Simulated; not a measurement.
# HfS2 (model structure): convergence and level of theory in optics

Settings are changed, step by step, from a base run on HfS2 (model structure). The cell was made here by substitution or stacking, whether or not such a phase is known.

Method: DFT, PBE, plane-wave PAW, default files, scalar-relativistic, independent-particle optical response without local fields.

## 1. The structure

The cell holds 3 atoms: 1 Hf and 2 S. Cell: a = 3.549 Å, b = 3.549 Å, c = 29.615 Å, α = 90.0°, β = 90.0°, γ = 60.0°. All Ti replaced by Hf in a single layer of TiS2. Vacuum lies along c. The height across the vacuum is the one that the program set for its solve, not the one typed.

Coordinates:

```cif
data_structure
_symmetry_space_group_name_H-M 'P 1'
_symmetry_Int_Tables_number 1
_cell_length_a 3.5495
_cell_length_b 3.5495
_cell_length_c 29.6148
_cell_angle_alpha 90.000
_cell_angle_beta 90.000
_cell_angle_gamma 59.997
_cell_volume 323.11
loop_
_atom_site_label
_atom_site_type_symbol
_atom_site_fract_x
_atom_site_fract_y
_atom_site_fract_z
_atom_site_occupancy
Hf1 Hf 0.00000 0.00000 0.31755 1
S2 S 0.33278 0.33279 0.36658 1
S3 S 0.66604 0.66604 0.26841 1
```

## 2. Relaxation

Spectra hang on bond lengths, so the cell is first brought to its minimum.

This step: DFT, PBE, plane-wave PAW, default files, scalar-relativistic, relaxation.

File input.yaml:

```yaml
crystal:
  lattice:
    - [3.54945476, 0.0, 0.0]
    - [1.77486281, 3.07383979, 0.0]
    - [0.0, 0.0, 18.80506101]
  atoms:
    - { symbol: Hf, position: [0.0, 0.0, 0.50008804] }
    - { symbol: S, position: [0.33278501, 0.33278501, 0.57730387] }
    - { symbol: S, position: [0.66604039, 0.66604039, 0.42269613] }
  periodic: [true, true, false]
kpoints:
  mp_grid: { grid: [9, 9, 1] }
scf:
  occupations: { method: fermi_dirac, width: 0.05 }
hamiltonian:
  xc: pbe
  pseudopotentials: { kind: paw }
output:
  forces: true
  stress: true
relax:
  f_tol: 0.02
  max_steps: 50
  cell: {}
```

Command:

```sh
$ dft run input.yaml --threads 4 --pin off --max-ram 8192MiB --backend cpu --events-out ev --progress --plain --runs-dir out
```

Numbers of over 12 decimals in the logs are rounded to 6 here.

The log of the run:

```text
[...]
F+E_penalty+E_count = -17530.20499671 eV   max|allowed force component| = 7.619e-3 eV/Å   (the final SCF, on the basis selected at the relaxed cell)
  cell:  # Å, volume = 342.1439 Å³
    - [3.652452, -8.11425463726503e-5, 0]
    - [1.826295, 3.163076, 0]
    - [0, 0, 29.614816]
  atoms:
    - { symbol: Hf, position: [-0.000338493, -0.000338493, 0.317513] }
    - { symbol: S, position: [0.332915, 0.332915, 0.366318] }
    - { symbol: S, position: [0.666249, 0.666249, 0.268707] }
[key lines of the parts left out:]
SCF converged after 8 iterations
Free energy (F): -17530.204997 eV
Fermi energy:    -5.770351 eV
P = ½ c Tr σ = 0.0023 N/m
```

Elapsed: 7.9 s, on 4 threads of AMD EPYC 9R45, shared host; peak memory 0.72 GiB; 30 s of CPU time.

With the open boundary the program solves in a cell lengthened to 29.6 Å along the normal; volumes below are of that cell.

Relaxation path:

```tsv
step	energy less that of the first step (eV)	largest force component (eV/Å)	volume (Å³)
1	0.0000	0.5118	323.11
2	-0.0705	0.2275	340.92
3	-0.0724	0.1219	344.94
4	-0.0750	0.0079	342.14
5*	-0.0756	0.0076	342.14
```

Relaxation steps marked * repeat the geometry before them on a plane-wave basis chosen anew for their cell, so energy and pressure can jump there.

The run keeps the 2 symmetry operations that it works with, so distortions that break them were not tested.

```tsv
cell as run	before	after	change
a (Å)	3.549	3.652	+2.9 %
b (Å)	3.549	3.652	+2.9 %
```

The relaxed structure:

```xyz
3
Lattice="3.6525 -0.0001 0.0000 1.8263 3.1631 0.0000 0.0000 0.0000 29.6148" Properties=species:S:1:pos:R:3
Hf   -0.0019   -0.0011    9.4031
S     1.8240    1.0530   10.8484
S     3.6502    2.1073    7.9577
```

The relaxation ends with a largest force component of 0.0076 eV/Å.

## 3. Spectrum

With the density converged, the vertical transitions are summed over the zone.

This step: DFT, PBE, plane-wave PAW, default files, scalar-relativistic, independent-particle optical response without local fields.

File input.yaml:

```yaml
crystal:
  lattice:
    - [3.6524517615, -8.11425e-05, 0.0]
    - [1.8262949709, 3.1630761224, 0.0]
    - [0.0, 0.0, 17.89]
  atoms:
    - { symbol: Hf, position: [-0.0003384928, -0.0003384928, 0.5000007452] }
    - { symbol: S, position: [0.332914564, 0.332914564, 0.5807914613] }
    - { symbol: S, position: [0.6662493288, 0.6662493288, 0.4192085387] }
kpoints:
  mp_grid: { grid: [8, 8, 1] }
scf:
  occupations: { method: fixed }
hamiltonian:
  xc: pbe
  pseudopotentials: { kind: paw }
output:
  optics:
    e_range: [0, 10]
    de: 0.05
    sigma: 0.1
    nscf_kmesh: { grid: [16, 16, 1] }
    bands: { spectra_wanted_up_to: 10 }
```

The log of the run:

```text
[...]
Crystal: 3 atoms, lattice volume = 206.686 Å³
Basis set: ecut = 420 eV, 3935 PW (Γ)
Bands: 23, of which v1, the nominal top of the filled ones, is band 19 counted from 1 (18 counted from 0)
[...]
k-points: 21 of 64 (time reversal used)
[...]
SCF 1 converged in 11 iterations: F = -17530.204069 eV  dr2 = 7.74e-13
[...]
SCF converged after 11 iterations
Free energy (F): -17530.204069 eV
[...]
Fermi energy:    -1.439369 eV
[...]
(head of the table of spectra)
# eps_inf(xx yy zz) = 4.151341 4.151341 2.827465
# eps_inf_bands = all
# eps_inf_summed_bands(xx yy zz) = 4.120203 4.120202 2.793493
# eps_inf_completed(xx yy zz) = 4.151341 4.151341 2.827465
# k_sum = mesh_cells
# eps2_relative_error = 0.0018
# eps_inf_relative_error = 0.0042
# f_sum_n_eff(xx yy zz) = 19.869468 19.869468 19.759602 of n_electrons = 38.000000
# f_sum_n_eff_momentum_only(xx yy zz) = 21.150470 21.150453 21.131744
# n_bands = 41
# n_bands_set_by = photon_energy
# valid_up_to_ev = 13.930064
# evaluated_top_ev = 78.050000
# all_electron_strengths = true
# band_completion = completed
# lanczos_steps = 9
# wanted_up_to_ev = 10.000000
# change_inside_cells = 0.0007 (estimated)
```

The job ended after 18 s (4 threads; peak memory 1.5 GiB).

Numbers from this step:

| Property | Result |
| --- | --- |
| static polarisability along x | 4.486 Å |
| onset (0.5 % absorbance, or the direct gap if higher) | 2.072 eV |
| strongest absorbance peak | 2.569 eV |
| peak absorbance | 20.71 % |
| least direct gap on the mesh | 2.072 eV |
| bands summed | 41 |
| spectra valid up to | 13.93 eV |
| program's estimate of the k-sum error in Im epsilon | 0.18 % |
| electrons in the f-sum | 19.87 |

The absorbance of the free sheet, E ∥ x or y has structure finer than the step of the table below, so its rows give means over 0.25 eV, whole bins alone (the curve runs from 0 to 10 eV). Peaks (eV: height): 2.550: 20.6, 4.600: 7.10, 5.350: 18.5, 6.350: 18.4, 8.800: 12.0, 9.800: 11.6.

The absorbance of the free sheet, E ∥ x or y by photon energy; means over each step:

```tsv
photon energy (eV)	absorbance of the free sheet, E ∥ x or y (%)
1.75	0.00173
2.00	1.02
2.25	6.75
2.50	18.0
2.75	14.1
3.00	8.28
3.25	5.41
3.50	3.78
3.75	3.01
4.00	3.09
4.25	3.68
4.50	5.85
4.75	4.69
5.00	5.64
5.25	13.9
5.50	16.0
5.75	13.5
6.00	14.9
6.25	16.8
6.50	15.0
6.75	13.4
7.00	14.8
7.25	12.9
7.50	10.3
7.75	9.20
8.00	10.4
8.25	8.93
8.50	8.79
8.75	11.2
9.00	10.2
9.25	9.21
9.50	9.17
9.75	11.0
```

## 4. Functional PBEsol

Another local or semilocal functional on the same cell shows how much of the result is the choice of functional.

This step: DFT, PBEsol, plane-wave PAW, default files, scalar-relativistic, independent-particle optical response without local fields.

input.yaml: that of step 3 with these lines changed.

```diff
@@ -14,3 +14,3 @@
 hamiltonian:
-  xc: pbe
+  xc: pbesol
   pseudopotentials: { kind: paw }
```

The log of the run:

```text
[...]
Crystal: 3 atoms, lattice volume = 206.686 Å³
Basis set: ecut = 420 eV, 3935 PW (Γ)
Bands: 23, of which v1, the nominal top of the filled ones, is band 19 counted from 1 (18 counted from 0)
[...]
k-points: 21 of 64 (time reversal used)
[...]
SCF 1 converged in 10 iterations: F = -17372.514740 eV  dr2 = 6.54e-12
[...]
SCF converged after 10 iterations
Free energy (F): -17372.514740 eV
[...]
Fermi energy:    -1.455555 eV
[...]
(head of the table of spectra)
# eps_inf(xx yy zz) = 4.320909 4.320906 2.859126
# eps_inf_bands = all
# eps_inf_summed_bands(xx yy zz) = 4.290525 4.290522 2.825642
# eps_inf_completed(xx yy zz) = 4.320909 4.320906 2.859126
# k_sum = mesh_cells
# eps2_relative_error = 0.0018
# eps_inf_relative_error = 0.0040
# f_sum_n_eff(xx yy zz) = 19.893194 19.893186 19.783146 of n_electrons = 38.000000
# f_sum_n_eff_momentum_only(xx yy zz) = 21.198840 21.198836 21.186935
# n_bands = 41
# n_bands_set_by = photon_energy
# valid_up_to_ev = 13.912658
# evaluated_top_ev = 77.950000
# all_electron_strengths = true
# band_completion = completed
# lanczos_steps = 10
# wanted_up_to_ev = 10.000000
# change_inside_cells = 0.0008 (estimated)
```

It took 16 s on 4 threads; peak memory 1.5 GiB.

Read-outs, printed or worked out from the files:

```
static polarisability along x                         : 4.728 Å
onset (0.5 % absorbance, or the direct gap if higher) : 1.989 eV
strongest absorbance peak                             : 2.497 eV
peak absorbance                                       : 21.00 %
least direct gap on the mesh                          : 1.989 eV
spectra valid up to                                   : 13.91 eV
electrons in the f-sum                                : 19.89
```

The absorbance of the free sheet has structure finer than the step of the table below, so its rows give means over 0.5 eV, whole bins alone (the curve runs from 0 to 10 eV). Peaks (eV: height): base run 2.55: 20.6, 4.60: 7.10, 5.35: 18.5, 6.35: 18.4, 8.80: 12.0, 9.80: 11.6; functional PBEsol 2.50: 21.0, 4.55: 7.16, 5.30: 18.2, 6.35: 18.2, 8.75: 11.9.

The runs together. Absorbance of the free sheet against photon energy; means over each step:

```tsv
photon energy (eV)	base run (%)	functional PBEsol (%)
1.5	0	6.5e-5
2.0	1.64	2.86
2.5	15.4	16.3
3.0	8.53	7.58
3.5	3.88	3.60
4.0	3.14	3.27
4.5	5.30	5.43
5.0	6.43	7.70
5.5	15.6	15.3
6.0	14.8	15.0
6.5	15.1	14.9
7.0	14.3	14.3
7.5	10.4	10.5
8.0	9.79	9.99
8.5	9.32	9.79
9.0	10.4	10.2
9.5	9.44	9.44
```

The static polarisability goes from 4.49 to 4.73 Å, the least direct gap goes from 2.07 to 1.99 eV, the onset goes from 2.07 to 1.99 eV and the strongest peak goes from 2.57 to 2.50 eV, at about the same cost.

## 5. Results

```yaml
static_polarisability_along_x: 4.49 Å
onset_0p5_absorbance_or_the_direct_gap_if_higher: 2.07 eV
strongest_absorbance_peak: 2.57 eV
peak_absorbance: 20.7 %
```

**Reading.** The static polarisability moves in “functional PBEsol” (+5 %). Lines 0.1 eV wide carry a tail of absorption under the direct gap, past the threshold already at 1.99 eV. Excitons and phonon-assisted transitions are missing, and so are local fields; PBE gaps are as a rule too small, which pulls the onset down and the polarisability up. In the base run ε includes the program's bounded estimate of what the bands above those summed add. Spin-orbit coupling is left out although heavy atoms are present. In the base run the cell is 17.9 Å high, and the in-plane polarisability is (ε − 1) times that height over 4π; a run in another cell uses its own height.

[Logs are printed without paths, hosts, clocks, repeated set-up lines and the standing remarks that a program may print on its own settings, such as how far it seeks lower states.]

[Hosts, paths, dates, database ids (printed as entryN), source tags and the programs' standing remarks are cut or masked in the printed files.]
